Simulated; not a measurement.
## Angle-resolved view of monolayer T-CdI2, strain -1 %

Wanted: the bands by layer, the work function or ionisation potential, and valence spectra of monolayer T-CdI2, strain -1 %. Spin–orbit coupling is left out of the bands unless a step names it.

Program: an electronic-structure code. Level of theory: DFT, PBEsol, plane-wave PAW, scalar-relativistic; PAW set soft_1. Results are calculated unless marked as measured.

### Step 1. Set-up

The cell holds 3 atoms: 2 I and 1 Cd. Cell: a = 4.202 Å, b = 4.202 Å, c = 18.419 Å, α = 90.0°, β = 90.0°, γ = 120.0°. It derives from CdI2. How the cell was made: sheets cut from a layered crystal; 1 sheet; biaxial strain (%): -1. Regions: L1, 1 atom (1 I); L2, 1 atom (1 Cd); L3, 1 atom (1 I). Vacuum lies along c.

### Step 2. Relaxing the atoms

Levels and vacuum steps follow bond lengths, so the atoms are relaxed first. A dispersion term is on.

input.yaml reads:

```yaml
crystal:
  lattice:
    - [4.20156, 0.0, 0.0]
    - [-2.10078, 3.6386576959, 0.0]
    - [0.0, 0.0, 18.4185256]
  atoms:
    - { symbol: I, position: [0.333333333, 0.666666667, 0.592801283] }
    - { symbol: Cd, position: [0.0, 0.0, 0.5] }
    - { symbol: I, position: [0.666666667, 0.333333333, 0.407198717] }
kpoints:
  mp_grid: { grid: [6, 6, 1] }
scf:
  occupations: { method: fermi_dirac, width: 0.02 }
  n_extra_bands: 8
hamiltonian:
  xc: pbesol
  pseudopotentials: { kind: paw, paw: { folder: soft_1 }, xc_functional: pbe }
  dispersion: d3bj
output:
  forces: true
  write_potential: true
  volumetric_format: []
relax:
  f_tol: 0.03
  max_steps: 45
```

Command:

```sh
> dft run input.yaml --threads 4 --pin off --max-ram 11264MiB --backend cpu --events-out ev --progress --plain --runs-dir out
```

Numbers of over 12 decimals in the logs are rounded to 6 here.

Log:

```text
scf.n_extra_bands = 8 over 27 filled bands (N_el = 54.0): the run solves 35 bands
Engine: dft, x86_64-unknown-linux-gnu
Pseudopotentials: kind: paw
Pseudopotential: I, paw, valence charge 17, recommended cutoff 420 eV (normal), soft_1/I.paw
Pseudopotential: Cd, paw, valence charge 20, recommended cutoff 420 eV (normal), soft_1/Cd.paw
Functional definition: PBEsol
  exchange = pbesol_x
  correlation = pbesol_c
Crystal: 3 atoms, lattice volume = 281.583 Å³
Basis set: ecut = 420 eV, 5419 PW (Γ), exchange–correlation on 60×60×250 points (8 copies of the dense FFT grid, shifted against one another)
Bands: 35, of which v1, the nominal top of the filled ones, is band 27 counted from 1 (26 counted from 0)
Symmetry: 12 space group operations
Space group: P-3m1 (ITA 164), of the structure as read, at distance tolerance 6.6e-5 Å
k-points: 7 of 36
Non-local potential: I, projectors of the file, l = 0: 2, l = 1: 2, l = 2: 2, l = 3: 1
Non-local potential: Cd, projectors of the file, l = 0: 3, l = 1: 2, l = 2: 2, l = 3: 1
PAW form: soft (Blöchl's): semilocal exchange-correlation on the pseudo side does not see the compensation charge
PAW frozen core: I, regenerated for the run's functional, and the local potential with it (the file was generated under x = pbe(κ = 0.804, μ = 0.219515), c = pbe(β = 0.066725))
PAW frozen core: Cd, regenerated for the run's functional, and the local potential with it (the file was generated under x = pbe(κ = 0.804, μ = 0.219515), c = pbe(β = 0.066725))
PAW one-centre angular grid: I, 590 points (default); XC on 64 Gauss nodes
PAW one-centre angular grid: Cd, 590 points (default); XC on 64 Gauss nodes
Initial density: superposition of atomic densities (neutral atoms: chi_scale 0, normalization atom)
Initial wavefunctions: pseudopotential atomic-orbital guess
Functional: x = pbesol(κ = 0.804, μ = 0.123457), c = pbesol(β = 0.046)
iter 1 solved again at ethr=2.01e-3 eV; its pass at ethr=3.10e-3 eV (dr2=1.09e0 eV) is discarded
SCF iter   1: F=—  HF=-23051.519478 eV  |F-HF|=—  |Δ(HF+E_count)|=         —  Δρ=1.20e-2  dr2=1.03e0  ethr=2.01e-3  ⟨swp⟩=1.1  Hψ=1581  notcnv=0
preconditioner: auto → Resta (q_TF=auto, 2.072 Å⁻¹)  ε∞=2.0  [insulator: Δε(μ)=2.841 eV  Ē_g=11.437 eV  σ=0.020 eV  W_gap=1.00  n_scr=54 (ndim 8)  ℏωp=11.3 eV  f_vac=0.628  D(μ)=0.00/eV (n_scr^D=0)  ε∞_Penn≈2.0  vacuum switching on, ρ_ref=9.5e-3 e/Å³]
SCF iter   2: F=—  HF=-23051.222382 eV  |F-HF|=—  |Δ(HF+E_count)|=   2.97e-1  Δρ=6.11e-3  dr2=9.05e-2  ethr=1.90e-3  ⟨swp⟩=4.0  Hψ=447  notcnv=0
SCF iter   3: F=—  HF=-23051.196575 eV  |F-HF|=—  |Δ(HF+E_count)|=   2.58e-2  Δρ=2.48e-3  dr2=1.61e-2  ethr=1.68e-4  ⟨swp⟩=2.9  Hψ=434  notcnv=0  defer=18
SCF iter   4: F=—  HF=-23051.193312 eV  |F-HF|=—  |Δ(HF+E_count)|=   3.26e-3  Δρ=4.99e-4  dr2=4.56e-4  ethr=2.98e-5  ⟨swp⟩=3.0  Hψ=365  notcnv=0  defer=18
SCF iter   5: F=—  HF=-23051.193445 eV  |F-HF|=—  |Δ(HF+E_count)|=   1.33e-4  Δρ=1.24e-4  dr2=3.16e-5  ethr=8.45e-7  ⟨swp⟩=2.0  Hψ=318  notcnv=0  defer=18
SCF iter   6: F=-23051.193445 eV  HF=-23051.193448 eV  |F-HF|=2.20e-6  |Δ(HF+E_count)|=   2.09e-6  Δρ=3.57e-5  dr2=3.36e-6  ethr=4.17e-8  ⟨swp⟩=12.0  Hψ=2141  notcnv=0
SCF 1 converged in 6 iterations: F = -23051.193445 eV  dr2 = 3.36e-6
  greatest PAW one-centre occupation: 1.000 electrons in one spin orbital (limit 2), on the Cd atom at site 1 (counted from 0), in its partial waves of l = 0
relax step   1: F+E_penalty+E_count = -23051.19344538 eV  Δ(F+E_penalty+E_count) = +0.000e0 eV  max|allowed force component| = 3.973e-2 eV/Å  Δτ_max = 0.0000 Å  (6 SCF iters, dr2 threshold 2.25e-5 eV, accepted)
Initial density: handed on by an earlier stage of this run
Initial wavefunctions: those handed on with the density
iter 1 solved again at ethr=3.29e-7 eV; its pass at ethr=3.10e-3 eV (dr2=1.78e-4 eV) is discarded
SCF iter   1: F=—  HF=-23051.193828 eV  |F-HF|=—  |Δ(HF+E_count)|=         —  Δρ=2.25e-4  dr2=1.66e-4  ethr=3.29e-7  ⟨swp⟩=3.0  Hψ=878  notcnv=0  defer=18
preconditioner: auto → Resta (q_TF=auto, 2.072 Å⁻¹)  ε∞=1.9  [insulator: Δε(μ)=2.461 eV  Ē_g=11.854 eV  σ=0.020 eV  W_gap=1.00  n_scr=54 (ndim 8)  ℏωp=11.3 eV  f_vac=0.633  D(μ)=0.00/eV (n_scr^D=0)  ε∞_Penn≈1.9  vacuum switching on, ρ_ref=1.0e-2 e/Å³]
SCF iter   2: F=—  HF=-23051.193795 eV  |F-HF|=—  |Δ(HF+E_count)|=   3.23e-5  Δρ=1.00e-4  dr2=2.14e-5  ethr=3.07e-7  ⟨swp⟩=2.0  Hψ=260  notcnv=0  defer=18
SCF iter   3: F=—  HF=-23051.193568 eV  |F-HF|=—  |Δ(HF+E_count)|=   2.27e-4  Δρ=3.87e-5  dr2=3.80e-6  ethr=3.96e-8  ⟨swp⟩=2.0  Hψ=290  notcnv=0  defer=18
SCF iter   4: F=—  HF=-23051.193568 eV  |F-HF|=—  |Δ(HF+E_count)|=   1.84e-7  Δρ=8.73e-6  dr2=2.05e-7  ethr=7.03e-9  ⟨swp⟩=2.0  Hψ=305  notcnv=0  defer=18
SCF iter   5: F=-23051.193568 eV  HF=-23051.193568 eV  |F-HF|=2.59e-9  |Δ(HF+E_count)|=   2.98e-8  Δρ=3.40e-6  dr2=2.74e-8  ethr=1.85e-10  ⟨swp⟩=10.0  Hψ=1540  notcnv=0
SCF 2 converged in 5 iterations: F = -23051.193568 eV  dr2 = 2.74e-8
relax step   2: F+E_penalty+E_count = -23051.19356834 eV  Δ(F+E_penalty+E_count) = -1.230e-4 eV  max|allowed force component| = 3.077e-2 eV/Å  Δτ_max = 0.0133 Å  (5 SCF iters, accepted)
SCF iter   1: F=—  HF=-23051.193961 eV  |F-HF|=—  |Δ(HF+E_count)|=         —  Δρ=9.51e-5  dr2=2.77e-5  ethr=5.90e-7  ⟨swp⟩=4.4  Hψ=599  notcnv=0  defer=18
preconditioner: auto → Resta (q_TF=auto, 2.072 Å⁻¹)  ε∞=1.9  [insulator: Δε(μ)=2.452 eV  Ē_g=11.844 eV  σ=0.020 eV  W_gap=1.00  n_scr=54 (ndim 8)  ℏωp=11.3 eV  f_vac=0.633  D(μ)=0.00/eV (n_scr^D=0)  ε∞_Penn≈1.9  vacuum switching on, ρ_ref=1.0e-2 e/Å³]
SCF iter   2: F=—  HF=-23051.193746 eV  |F-HF|=—  |Δ(HF+E_count)|=   2.15e-4  Δρ=4.39e-5  dr2=4.08e-6  ethr=5.14e-8  ⟨swp⟩=2.0  Hψ=330  notcnv=0  defer=18
SCF iter   3: F=—  HF=-23051.193746 eV  |F-HF|=—  |Δ(HF+E_count)|=   5.96e-7  Δρ=1.52e-5  dr2=7.62e-7  ethr=7.55e-9  ⟨swp⟩=2.1  Hψ=328  notcnv=0  defer=18
SCF iter   4: F=-23051.193746 eV  HF=-23051.193746 eV  |F-HF|=8.33e-9  |Δ(HF+E_count)|=   7.89e-8  Δρ=3.84e-6  dr2=3.58e-8  ethr=1.85e-10  ⟨swp⟩=8.4  Hψ=1611  notcnv=0
SCF 3 converged in 4 iterations: F = -23051.193746 eV  dr2 = 3.58e-8
relax step   3: F+E_penalty+E_count = -23051.19374578 eV  Δ(F+E_penalty+E_count) = -1.774e-4 eV  max|allowed force component| = 2.951e-4 eV/Å  Δτ_max = 0.0058 Å  (4 SCF iters, accepted)
NSCF: frozen V_eff on 7 k-points
the band table was solved once a step of the walk had ended and its energy, with any forces and stress, was formed, with the checks that follow a solve (1562 applications of the Hamiltonian). They found nothing against the state; the energy, forces and stress were not computed again (output.eigenvalues in the input reference)
WARN: The output density's exchange-correlation potential varies sharply where the density is thin. Do not read a vacuum level from v_tot or v_xc, or from such a field of the output density. On a cell that repeats whose density bears no net charge and no dipole along the vacuum's axis use v_es (v_loc + v_h of the components); under efield.dipole_correction with no amplitude use v_es + v_field, which holds any externa [...]
SCF converged after 4 iterations
Free energy (F): -23051.193746 eV
Harris-Foulkes:  -23051.193746 eV  (|F-HF|=8.33e-9)
Internal energy: -23051.193746 eV  (E = F + TS)
E sigma→0 (E₀):  -23051.193746 eV
Fermi energy:    -0.302340 eV
--- Per-component energies (eV) ---
  E_band       = -1674.520491
  E_kinetic    = 759.385692
  E_local      = -35815.474165  (includes V_loc(G=0)·N_el)
  E_nonlocal   = 359.273110
  E_hartree    = 17327.179787
  E_xc         = -369.364000
  E_vxc        = -416.735597  (∫ρ·V_xc dr)
  E_paw        = -13437.813297  (= ΣΔE_a)
  E_vpaw       = -1215.307707  (= ΣTr[D̂ρ^β])
  E_aug_tail   = -0.004653  (compensation charges beyond the density's cutoff)
  E_ewald      = 8125.096904
  E_disp       = -0.639356  (pairwise vdW)
  E_core_change = 1.166233  (= ΣΔE_core)
  E_smearing   = -0.000000  (= −TS)
  E_closure    = 0.000000  (closes the sum)
  Σ components = -23051.193746   (vs F -23051.193746, Δ=0.00e0)
--- Forces (eV/Å), atoms counted from 1 ---
  atom   1  I      0.00000000     0.00000000    -0.00029507
  atom   2  Cd     0.00000000    -0.00000000     0.00000000
  atom   3  I      0.00000000    -0.00000000     0.00029507
  max |Σ_I F_I| component: 3.70e-17 eV/Å
--- Band table (eV; the first three rows and the last of 7) ---
  k-point 0: bands = [... 23 lower, -1.8508, -1.8508, -1.5304, -1.5304, 1.4195, 2.8771, 4.3995, 4.4617, ... 4 higher]
  k-point 1: bands = [... 23 lower, -2.3603, -2.2586, -2.2041, -1.5533, 1.9357, 3.5404, 4.2582, 4.6249, ... 4 higher]
  k-point 2: bands = [... 23 lower, -3.1163, -2.7360, -2.0970, -1.6850, 1.3621, 3.5995, 4.5997, 5.3738, ... 4 higher]
  k-point 6: bands = [... 23 lower, -4.0094, -3.7110, -2.1853, -2.1853, 1.6228, 4.5670, 4.5670, 6.1238, ... 4 higher]
--- Relaxed structure (3 steps of the walk, 3 accepted, 0 SCFs on fresh bases) ---
  F+E_penalty+E_count = -23051.19374578 eV   max|allowed force component| = 2.951e-4 eV/Å
  atoms:
    - { symbol: I, position: [0.333333, 0.666667, 0.592395] }
    - { symbol: Cd, position: [0, 0, 0.5] }
    - { symbol: I, position: [0.666667, 0.333333, 0.407605] }
```

Wall time 2.7 s (4 threads of Intel Xeon 6975P-C (Granite Rapids), shared host); peak memory 0.63 GiB; 7 s of CPU time.

Relaxation path:

| step | energy less that of the first step (eV) | largest force component (eV/Å) |
| --- | --- | --- |
| 1 | 0.0000 | 0.0397 |
| 2 | -0.0001 | 0.0308 |
| 3 | -0.0003 | 0.0003 |

The run keeps the 12 symmetry operations that it works with, so distortions that break them were not tested.

Final coordinates:

```xyz
3
Lattice="4.2016 0.0000 0.0000 -2.1008 3.6387 0.0000 0.0000 0.0000 18.4185" Properties=species:S:1:pos:R:3
I     0.0000    2.4258   10.9110
Cd    0.0000    0.0000    9.2093
I     2.1008    1.2129    7.5075
```

Numbers from this step:

* free energy: -23051.1937 eV
* Fermi energy: -0.3023 eV
* symmetry operations: 12
* gap on the k-mesh: 2.451 eV
* ionisation potential, upper face: 6.26 eV
* upper vacuum level less the lowest empty level (Kohn–Sham affinity): 3.809 eV
* ionisation potential, lower face: 6.26 eV

From the first step to the last the energy fell by 0.000 eV, and the largest move was 0.007 Å (I3 and 1 other atom alike).

[end of part 1 of 2]

[Logs are printed without paths, hosts, clocks, repeated set-up lines and the standing remarks that a program may print on its own settings, such as how far it seeks lower states.]

[Hosts, paths, dates, database ids (printed as entryN), source tags and the programs' standing remarks are cut or masked in the printed files.]

[Maps of the electrostatic potential energy from the program leave out the sawtooth potential of an applied field or a dipole correction, so their vacuum need not be flat; work functions include it.]
